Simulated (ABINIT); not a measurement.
**PtSeS (P3m1): RPA correlation energy against the basis**

Wanted: RPA correlation energy of PtSeS (P3m1), with cost.

Method: LDA and many-body steps on it, plane waves, in ABINIT 10.8.3.

## 1. The starting structure

The structure is trigonal, space group P3m1 (No. 156). The conventional cell has a = 3.682 Å, b = 3.682 Å, c = 5.426 Å, α = 90.00°, β = 90.00°, γ = 120.00°. Nearest to Pt lie 3 S at 2.44 Å and 3 Se at 2.51 Å. Se has 3 Pt at 2.51 Å nearest. Nearest to S lie 3 Pt at 2.44 Å. Farther neighbours and most contacts between anions are not listed.

The cell and positions are those that the Materials Project relaxed with its own functionals (PBE, PBE+U or r2SCAN), kept fixed. Spin-orbit coupling is left out unless a step names it.

## 2. Empty states on the mesh, 3×3×2 mesh, 230 bands

This step: ABINIT 10.8.3; DFT, LDA, plane waves, norm-conserving pseudopotentials.

The sums over transitions need many empty states on a uniform mesh; this step solves for them.

The input, run.abi:

```
acell 3*1.0 Angstrom
rprim 
  3.682483399834 -0.000000000008 0.000000000000
  -1.841241699910 3.189124173275 0.000000000000
  0.000000000000 0.000000000000 5.426380000000
ntypat 3
znucl 78 34 16
natom 3
typat 1 2 3
xred 
  0.333333333333 0.666666666667 0.008069000000
  -0.000000000000 0.000000000000 0.761670000000
  0.666666666667 0.333333333333 0.230261000000
pp_dirpath "pseudos"
pseudos "Pt.upf, Se.upf, S.upf"
ecut 39
ngkpt 3 3 2
nshiftk 1
shiftk 0 0 0
kptopt 1
chksymbreak 0
iscf -2
irdden 1
istwfk *1
nband 230
nbdbuf 20
tolwfr 1e-09
nstep 60
prtvol 0
indata_prefix "in"
outdata_prefix "out"
tmpdata_prefix "tmp"
```

The run is started by

```bash
OMP_NUM_THREADS=1 mpirun -n 4 abinit run.abi > log
```

Numbers of over 12 decimals in the logs are rounded to 6 here.

Output:

```text
.Version 10.8.3 of ABINIT. v10.8.2 released Aug 2026.

 Symmetries : space group P3 m 1 (#156); Bravais hP (primitive hexag.)
[... echo of the input left out ...]
== DATASET  1 ==================================================================
-   mpi_nproc: 4, omp_nthreads: 1 (-1 if OMP is not activated)

--- !DatasetInfo
iteration_state: {dtset: 1, }
dimensions: {natom: 3, nkpt: 6, mband: 230, nsppol: 1, nspinor: 1, nspden: 1, mpw: 5057, }
cutoff_energies: {ecut:  39.0, pawecutdg:  -1.0, }
electrons: {nelect:   4.00000000E+01, charge:   0.00000000E+00, occopt:   1.00000000E+00, tsmear:   1.00000000E-02, }

 Real(R)+Recip(G) space primitive vectors, cartesian coordinates (Bohr,Bohr^-1):
 R(1)=  6.9588851  0.0000000  0.0000000  G(1)=  0.1437012  0.0829659  0.0000000
 R(2)= -3.4794425  6.0265713  0.0000000  G(2)=  0.0000000  0.1659318  0.0000000
 R(3)=  0.0000000  0.0000000 10.2543721  G(3)=  0.0000000  0.0000000  0.0975194
 Unit cell volume ucvol=  4.3005008E+02 bohr^3
 Angles (23,13,12)=  9.00000000E+01  9.00000000E+01  1.20000000E+02 degrees

 getcut: wavevector=  0.0000  0.0000  0.0000  ngfft=  40  40  60
         ecut(hartree)=     39.000   => boxcut(ratio)=   2.04467

--- Pseudopotential description ------------------------------------------------
- Pt Generated using ONCVPSP code by D. R. Hamann
- 78.00000  18.00000  180309                  znucl, zion, pspdat
12 -1012 3 -1 1340                            pspcod,pspxc,lmax,lloc,mmax
     nproj     2     2     2     2
  pspatm : epsatm=   26.53268550
         --- l  ekb(1:nproj) -->
             0   18.400652    1.770248
             1    8.032970    1.205561
             2    2.335004    0.351029
[...]
pspatm: atomic psp has been read  and splines computed

- Se Generated using ONCVPSP code by D. R. Hamann
- 34.00000  16.00000  180309                  znucl, zion, pspdat
12 -1012 2 -1 1198                            pspcod,pspxc,lmax,lloc,mmax
     nproj     2     2     2     0
  pspatm : epsatm=   28.37707470
         --- l  ekb(1:nproj) -->
[...]
pspatm: atomic psp has been read  and splines computed

- S Generated using ONCVPSP code by D. R. Hamann
- 16.00000   6.00000  180309                  znucl, zion, pspdat
12 -1012 2 -1 1132                            pspcod,pspxc,lmax,lloc,mmax
     nproj     2     2     2     0
  pspatm : epsatm=    8.64647033
         --- l  ekb(1:nproj) -->
[...]
pspatm: atomic psp has been read  and splines computed

--------------------------------------------------------------------------------

================================================================================
 prteigrs : about to open file out_EIG
 Non-SCF case, kpt    1 (  0.00000  0.00000  0.00000), residuals and eigenvalues=
  2.71E-10  3.69E-10  5.81E-10  5.57E-10  5.62E-11  1.33E-10  9.72E-11  4.58E-11
  6.59E-11  8.81E-10  1.14E-10  9.57E-10  3.91E-10  6.47E-10  2.51E-10  6.83E-10
  6.36E-10  1.75E-10  5.06E-10  2.64E-10  1.84E-10  2.54E-10  1.78E-10  1.83E-10
[...]
2.43E-05  8.19E-05  3.85E-04  5.02E-05  2.55E-05  2.57E-04
 -3.4208E+00 -1.7322E+00 -1.7322E+00 -1.7292E+00 -1.5433E+00 -1.5433E+00
 -1.5418E+00 -1.5418E+00 -1.5413E+00 -3.1349E-01 -2.2533E-01 -1.5597E-03
[...]
4.4434E+00  4.4434E+00  4.4551E+00  4.4552E+00  4.4986E+00  4.5040E+00
  4.5062E+00  4.5132E+00
 prteigrs : prtvol=0 or 1, do not print more k-points.

--- !ResultsGS
iteration_state: {dtset: 1, }
comment   : Summary of ground state results
lattice_vectors:
- [  6.9588851,  -0.0000000,   0.0000000, ]
- [ -3.4794425,   6.0265713,   0.0000000, ]
- [  0.0000000,   0.0000000,  10.2543721, ]
lattice_lengths: [   6.95889,    6.95889,   10.25437, ]
lattice_angles: [ 90.000,  90.000, 120.000, ] # degrees, (23, 13, 12)
lattice_volume:   4.3005008E+02
convergence: {deltae:  0.000E+00, res2:  0.000E+00, residm:  9.964E-10, diffor:  0.000E+00, }
etotal    :  -2.62966916E+02
entropy   :   0.00000000E+00
fermie    :   2.31814300E-01
cartesian_stress_tensor: null
pressure_GPa: null
xred      :
- [  3.3333E-01,   6.6667E-01,   8.0690E-03, Pt]
- [ -3.3336E-13,   3.3325E-13,   7.6167E-01, Se]
- [  6.6667E-01,   3.3333E-01,   2.3026E-01,  S]
cartesian_forces: null
force_length_stats: {min: null, max: null, mean: null, }

 Integrated electronic density in atomic spheres:
 ------------------------------------------------
 Atom  Sphere_radius  Integrated_density
[...]
================================================================================

 ----iterations are completed or convergence reached----

 Mean square residual over all n,k,spin=   44.998E-11; max=  99.643E-11
 reduced coordinates (array xred) for    3 atoms
[...]
-0.000000000000      0.000000000000      0.761670000000
       0.666666666666      0.333333333334      0.230261000000

 cartesian coordinates (angstrom) at end:
    1      2.83e-12     2.126083     0.043785
    2     -1.84e-12     1.06e-12     4.133111
    3      1.841242     1.063041     1.249484
 length scales=  1.889726125908  1.889726125908  1.889726125908 bohr
              =  1.000000000000  1.000000000000  1.000000000000 angstroms
 prteigrs : about to open file out_EIG
 Eigenvalues (hartree) for nkpt=   6  k points:
 kpt#   1, nband=230, wtk=  0.05556, kpt=  0.0000  0.0000  0.0000 (reduced coord)
[...]
4.26103    4.26195    4.26195    4.33177    4.33538    4.33538    4.34700    4.34704
   4.34704    4.36612    4.36981    4.41360    4.41361    4.43360    4.44340    4.44343
   4.45513    4.45525    4.49860    4.50400    4.50624    4.51318
 prteigrs : prtvol=0 or 1, do not print more k-points.

== END DATASET(S) ==============================================================
================================================================================

 -outvars: echo values of variables after computation  --------
            nband         230
             nkpt           6
          spgroup         156
 [... the other variables as echoed above ...]

 Calculation completed.
```

The job ended after 2.4 min (4 MPI ranks of Arm Neoverse V1, shared host; peak memory 0.41 GiB).

Numbers from this step:

```yaml
gap: 0.3864 eV
k_of_the_valence_top: 0, 0, 0
k_of_the_conduction_bottom: 0.3333, 0.3333, 0
least_direct_gap: 1.696 eV
k_points_computed: 6
lowest_point_of_the_top_converged_band_above_the_valence_top: 107.3791 eV
```

On this mesh the gap is 0.386 eV.

The density comes from a self-consistent run that is not shown.

## 3. RPA energy: 3×3×2 mesh, 51 bands, screening to 43.5 eV

The RPA dielectric matrix is built and inverted for each q.

This step: RPA screening on LDA, plane waves, norm-conserving pseudopotentials.

run.abi: that of step 2 with these lines changed.

```diff
@@ -21,10 +21,15 @@
 chksymbreak 0
-iscf -2
-irdden 1
 istwfk *1
-nband 230
-nbdbuf 20
-tolwfr 1e-09
-nstep 60
-prtvol 0
+occopt 1
+irdwfk 1
+optdriver 3
+nband 51
+ecuteps 1.6
+inclvkb 2
+awtr 1
+symchi 1
+gwcalctyp 1
+nfreqre 0
+nfreqim 8
+gwrpacorr 1
 indata_prefix "in"
```

Output:

```text
.Version 10.8.3 of ABINIT. v10.8.2 released Aug 2026.

 Symmetries : space group P3 m 1 (#156); Bravais hP (primitive hexag.)
[... echo of the input left out ...]
== DATASET  1 ==================================================================
-   mpi_nproc: 4, omp_nthreads: 1 (-1 if OMP is not activated)

--- !DatasetInfo
iteration_state: {dtset: 1, }
dimensions: {natom: 3, nkpt: 6, mband: 51, nsppol: 1, nspinor: 1, nspden: 1, mpw: 5057, }
cutoff_energies: {ecut:  39.0, pawecutdg:  -1.0, }
electrons: {nelect:   4.00000000E+01, charge:   0.00000000E+00, occopt:   1.00000000E+00, tsmear:   1.00000000E-02, }

 SCREENING: Calculation of the susceptibility and dielectric matrices

 Based on a program developped by R.W. Godby, V. Olevano, G. Onida, and L. Reining.
 Incorporated in ABINIT by V. Olevano, G.-M. Rignanese, and M. Torrent.
.Using double precision arithmetic ; gwpc =  8

[... cell and pseudopotentials left out ...]
--------------------------------------------------------------------------------

 ==== K-mesh for the wavefunctions ====
 Number of points in the irreducible wedge :     6
[... list of points left out ...]
 Together with  6 symmetry operations and time-reversal symmetry
 yields    18 points in the full Brillouin Zone.

 ==== Q-mesh for the screening function ====
 Number of points in the irreducible wedge :     6
[... list of points left out ...]
 Together with  6 symmetry operations and time-reversal symmetry
 yields    18 points in the full Brillouin Zone.

 setmesh: FFT mesh size selected  =    24x   24x   36
          total number of points  =        20736

 vcoul_init : cutoff-mode = AUXILIARY_FUNCTION
 q-points for optical limit:   1
     1)      0.000010    0.000020    0.000030

- screening: taking advantage of time-reversal symmetry
- Maximum band index for partially occupied states nbvw = 20
- Remaining bands to be divided among processors   nbcw = 31
- Number of bands treated by each node ~7

 Number of electrons calculated from density =   40.0000; Expected =   40.0000
 average of density, n =  0.093012
 r_s =    1.3692
 omega_plasma =   29.4189 [eV]

 calculating chi0 at frequencies [eV] :
  1    0.000000E+00    0.000000E+00
  2    0.000000E+00    1.343289E+03
  3    0.000000E+00    2.404413E+02
[...]
8    0.000000E+00    3.079585E+00
  9    0.000000E+00    5.512287E-01

--------------------------------------------------------------------------------
  q-point number  1        q = ( 0.000000, 0.000000, 0.000000) [r.l.u.]
--------------------------------------------------------------------------------
[... chi0 elements left out ...]
  [... further frequencies ...]

 For q-point:  0.000010 0.000020 0.000030
  dielectric constant =  13.3533
  dielectric constant without local fields =  15.6375

  Average fulfillment of the sum rule on Im[epsilon] for q-point    1 :     38.93  [%]
[... wings left out ...]
  q-point number  2        q = ( 0.333333, 0.000000, 0.000000) [r.l.u.]
--------------------------------------------------------------------------------
[... chi0 elements left out ...]
  [... further frequencies ...]

  Average fulfillment of the sum rule on Im[epsilon] for q-point    2 :     47.70  [%]

 [... 4 further q-points ...]
```

It took 9.5 s on 4 MPI ranks; peak memory 0.63 GiB; 38 s of CPU time.

Numbers from this step:

| Property | Result |
| --- | --- |
| ε∞ with local fields, on this mesh, along the program's q direction | 13.35 |
| the same without local fields | 15.64 |
| plasma frequency | 29.42 eV |
| plane waves in the screening matrix | 35 |
| RPA correlation energy | -17.16 eV |

Local fields lower ε∞ by 15 %. On a Γ-centred mesh this coarse the value itself is usually too large, while a short band sum pulls it down.

## 4. RPA energy: 3×3×2 mesh, 87 bands, screening to 70.7 eV

run.abi: that of step 3 with these lines changed.

```diff
@@ -25,4 +25,4 @@
 optdriver 3
-nband 51
-ecuteps 1.6
+nband 87
+ecuteps 2.6
 inclvkb 2
```

Output:

```text
.Version 10.8.3 of ABINIT. v10.8.2 released Aug 2026.

 Symmetries : space group P3 m 1 (#156); Bravais hP (primitive hexag.)
[... echo of the input left out ...]
== DATASET  1 ==================================================================
-   mpi_nproc: 4, omp_nthreads: 1 (-1 if OMP is not activated)

--- !DatasetInfo
iteration_state: {dtset: 1, }
dimensions: {natom: 3, nkpt: 6, mband: 87, nsppol: 1, nspinor: 1, nspden: 1, mpw: 5057, }
cutoff_energies: {ecut:  39.0, pawecutdg:  -1.0, }
electrons: {nelect:   4.00000000E+01, charge:   0.00000000E+00, occopt:   1.00000000E+00, tsmear:   1.00000000E-02, }

 SCREENING: Calculation of the susceptibility and dielectric matrices

 Based on a program developped by R.W. Godby, V. Olevano, G. Onida, and L. Reining.
 Incorporated in ABINIT by V. Olevano, G.-M. Rignanese, and M. Torrent.
.Using double precision arithmetic ; gwpc =  8

[... cell and pseudopotentials left out ...]
--------------------------------------------------------------------------------

 ==== K-mesh for the wavefunctions ====
 Number of points in the irreducible wedge :     6
[...]
- Number of bands treated by each node ~16

 Number of electrons calculated from density =   40.0000; Expected =   40.0000
 average of density, n =  0.093012
 r_s =    1.3692
 omega_plasma =   29.4189 [eV]

 calculating chi0 at frequencies [eV] :
  1    0.000000E+00    0.000000E+00
  2    0.000000E+00    1.343289E+03
  3    0.000000E+00    2.404413E+02
[...]
8    0.000000E+00    3.079585E+00
  9    0.000000E+00    5.512287E-01

--------------------------------------------------------------------------------
  q-point number  1        q = ( 0.000000, 0.000000, 0.000000) [r.l.u.]
--------------------------------------------------------------------------------
[... chi0 elements left out ...]
  [... further frequencies ...]

 For q-point:  0.000010 0.000020 0.000030
  dielectric constant =  13.1090
  dielectric constant without local fields =  15.6953

  Average fulfillment of the sum rule on Im[epsilon] for q-point    1 :     56.45  [%]
[... wings left out ...]
  q-point number  2        q = ( 0.333333, 0.000000, 0.000000) [r.l.u.]
--------------------------------------------------------------------------------
[... chi0 elements left out ...]
  [... further frequencies ...]

  Average fulfillment of the sum rule on Im[epsilon] for q-point    2 :     63.26  [%]

 [... 4 further q-points ...]
```

Run time: 18 s. Hardware: 4 MPI ranks; peak memory 0.72 GiB; 73 s of CPU time.

This step gave:

- ε∞ with local fields, on this mesh, along the program's q direction: 13.11
- the same without local fields: 15.70
- plasma frequency: 29.42 eV
- plane waves in the screening matrix: 97
- RPA correlation energy: -27.49 eV

## 5. RPA energy: 3×3×2 mesh, 143 bands, screening to 108.8 eV

run.abi: that of step 4 with these lines changed.

```diff
@@ -25,4 +25,4 @@
 optdriver 3
-nband 87
-ecuteps 2.6
+nband 143
+ecuteps 4
 inclvkb 2
```

Output:

```text
.Version 10.8.3 of ABINIT. v10.8.2 released Aug 2026.

 Symmetries : space group P3 m 1 (#156); Bravais hP (primitive hexag.)
[... echo of the input left out ...]
== DATASET  1 ==================================================================
-   mpi_nproc: 4, omp_nthreads: 1 (-1 if OMP is not activated)

--- !DatasetInfo
iteration_state: {dtset: 1, }
dimensions: {natom: 3, nkpt: 6, mband: 143, nsppol: 1, nspinor: 1, nspden: 1, mpw: 5057, }
cutoff_energies: {ecut:  39.0, pawecutdg:  -1.0, }
[...]
[... chi0 elements left out ...]
  [... further frequencies ...]

 For q-point:  0.000010 0.000020 0.000030
  dielectric constant =  12.8997
  dielectric constant without local fields =  15.7095

  Average fulfillment of the sum rule on Im[epsilon] for q-point    1 :     71.56  [%]
[... wings left out ...]
  q-point number  2        q = ( 0.333333, 0.000000, 0.000000) [r.l.u.]
--------------------------------------------------------------------------------
[... chi0 elements left out ...]
  [... further frequencies ...]

  Average fulfillment of the sum rule on Im[epsilon] for q-point    2 :     77.26  [%]

 [... 4 further q-points ...]
```

Wall time 43 s (4 MPI ranks); peak memory 0.91 GiB; 2.8 min of CPU time.

Numbers from this step:

```
ε∞ with local fields, on this mesh, along the program's q direction : 12.90
the same without local fields                                       : 15.71
plasma frequency                                                    : 29.42 eV
plane waves in the screening matrix                                 : 183
RPA correlation energy                                              : -35.46 eV
```

## 6. RPA energy: 3×3×2 mesh, 210 bands, screening to 144.2 eV

run.abi: that of step 5 with these lines changed.

```diff
@@ -25,4 +25,4 @@
 optdriver 3
-nband 143
-ecuteps 4
+nband 210
+ecuteps 5.3
 inclvkb 2
```

Output:

```text
.Version 10.8.3 of ABINIT. v10.8.2 released Aug 2026.

 Symmetries : space group P3 m 1 (#156); Bravais hP (primitive hexag.)
[... echo of the input left out ...]
== DATASET  1 ==================================================================
-   mpi_nproc: 4, omp_nthreads: 1 (-1 if OMP is not activated)

--- !DatasetInfo
iteration_state: {dtset: 1, }
dimensions: {natom: 3, nkpt: 6, mband: 210, nsppol: 1, nspinor: 1, nspden: 1, mpw: 5057, }
cutoff_energies: {ecut:  39.0, pawecutdg:  -1.0, }
[...]
[... chi0 elements left out ...]
  [... further frequencies ...]

 For q-point:  0.000010 0.000020 0.000030
  dielectric constant =  12.8820
  dielectric constant without local fields =  15.7145

  Average fulfillment of the sum rule on Im[epsilon] for q-point    1 :     82.86  [%]
[... wings left out ...]
  q-point number  2        q = ( 0.333333, 0.000000, 0.000000) [r.l.u.]
--------------------------------------------------------------------------------
[... chi0 elements left out ...]
  [... further frequencies ...]

  Average fulfillment of the sum rule on Im[epsilon] for q-point    2 :     87.94  [%]

 [... 4 further q-points ...]
```

Elapsed: 92 s, on 4 MPI ranks; peak memory 1.1 GiB.

Numbers from this step:

| Item | Value |
| --- | --- |
| ε∞ with local fields, on this mesh, along the program's q direction | 12.88 |
| the same without local fields | 15.71 |
| plasma frequency | 29.42 eV |
| plane waves in the screening matrix | 263 |
| RPA correlation energy | -41.04 eV |

## 7. RPA energy: 3×3×2 mesh, 87 bands, screening to 136.1 eV, 4 frequencies

run.abi: that of step 6 with these lines changed.

```diff
@@ -25,4 +25,4 @@
 optdriver 3
-nband 210
-ecuteps 5.3
+nband 87
+ecuteps 5
 inclvkb 2
@@ -32,3 +32,3 @@
 nfreqre 0
-nfreqim 8
+nfreqim 4
 gwrpacorr 1
```

Output:

```text
.Version 10.8.3 of ABINIT. v10.8.2 released Aug 2026.

 Symmetries : space group P3 m 1 (#156); Bravais hP (primitive hexag.)
[... echo of the input left out ...]
== DATASET  1 ==================================================================
-   mpi_nproc: 4, omp_nthreads: 1 (-1 if OMP is not activated)

--- !DatasetInfo
iteration_state: {dtset: 1, }
dimensions: {natom: 3, nkpt: 6, mband: 87, nsppol: 1, nspinor: 1, nspden: 1, mpw: 5057, }
cutoff_energies: {ecut:  39.0, pawecutdg:  -1.0, }
[...]
[... chi0 elements left out ...]
  [... further frequencies ...]

 For q-point:  0.000010 0.000020 0.000030
  dielectric constant =  12.8534
  dielectric constant without local fields =  15.6953

  Average fulfillment of the sum rule on Im[epsilon] for q-point    1 :     54.67  [%]
[... wings left out ...]
  q-point number  2        q = ( 0.333333, 0.000000, 0.000000) [r.l.u.]
--------------------------------------------------------------------------------
[... chi0 elements left out ...]
  [... further frequencies ...]

  Average fulfillment of the sum rule on Im[epsilon] for q-point    2 :     61.88  [%]

 [... 4 further q-points ...]
```

Wall time 23 s (4 MPI ranks); peak memory 0.77 GiB.

Numbers from this step:

```yaml
eps_infinity_with_local_fields_on_this_mesh_along_the_program_s_q_direction: 12.85
the_same_without_local_fields: 15.70
plasma_frequency: 29.42 eV
plane_waves_in_the_screening_matrix: 227
rpa_correlation_energy: -29.61 eV
```

## 8. The rungs together

Times are wall times on 4 MPI ranks of Arm Neoverse V1, shared host, good to a factor of about two.

| bands | cutoff (eV) | plane waves | frequencies | E_c (eV/atom) | time |
| --- | --- | --- | --- | --- | --- |
| 51 | 43.5 | 35 | 8 | -5.721 | 9.5 s |
| 87 | 70.7 | 97 | 8 | -9.164 | 18 s |
| 143 | 108.8 | 183 | 8 | -11.820 | 43 s |
| 210 | 144.2 | 263 | 8 | -13.679 | 92 s |
| 87 | 136.1 | 227 | 4 | -9.869 | 23 s |

## 9. What came out

```yaml
3x3x2_mesh_51_bands_screening_to_43p5_ev: -5.721 eV/atom
3x3x2_mesh_87_bands_screening_to_70p7_ev: -9.164 eV/atom
3x3x2_mesh_143_bands_screening_to_108p8_ev: -11.820 eV/atom
3x3x2_mesh_210_bands_screening_to_144p2_ev: -13.679 eV/atom
limit_by_the_two_highest_rungs: -17.22 eV/atom
```

What this shows: Rows off the diagonal of bands and cutoff are checks and stay out of the ladder. The energy is still falling: −1.860 eV/atom over the last rung. A line in cutoff^(−3/2) puts the limit near -17.22 eV/atom, 26 % beyond the top rung; the pair below gives -14.74, so the estimate is rough. The value holds the valence electrons of these pseudopotentials alone, on one mesh; differences between structures converge far faster than the total.

[Paths, hosts, dates, memory and timing lines, banners, echoed tables and standing remarks are left out of the program output.]

[Logs are printed without paths, hosts, clocks, repeated set-up lines and the standing remarks that a program may print on its own settings, such as how far it seeks lower states.]

[Runs of the session that timed out or met a known fault of the program may be left out.]

[Hosts, paths, dates, database ids (printed as entryN), source tags and the programs' standing remarks are cut or masked in the printed files.]

[G0W0 gaps are taken among the corrected bands and points alone; a level outside them can change the order at an edge.]

[Where the unnamed code stands beside ABINIT at settings called matched, ABINIT's density can come from a denser mesh and the files from another edition; pairs whose starting gaps differed by over 0.03 eV were left out, so agreement reads better than it is.]
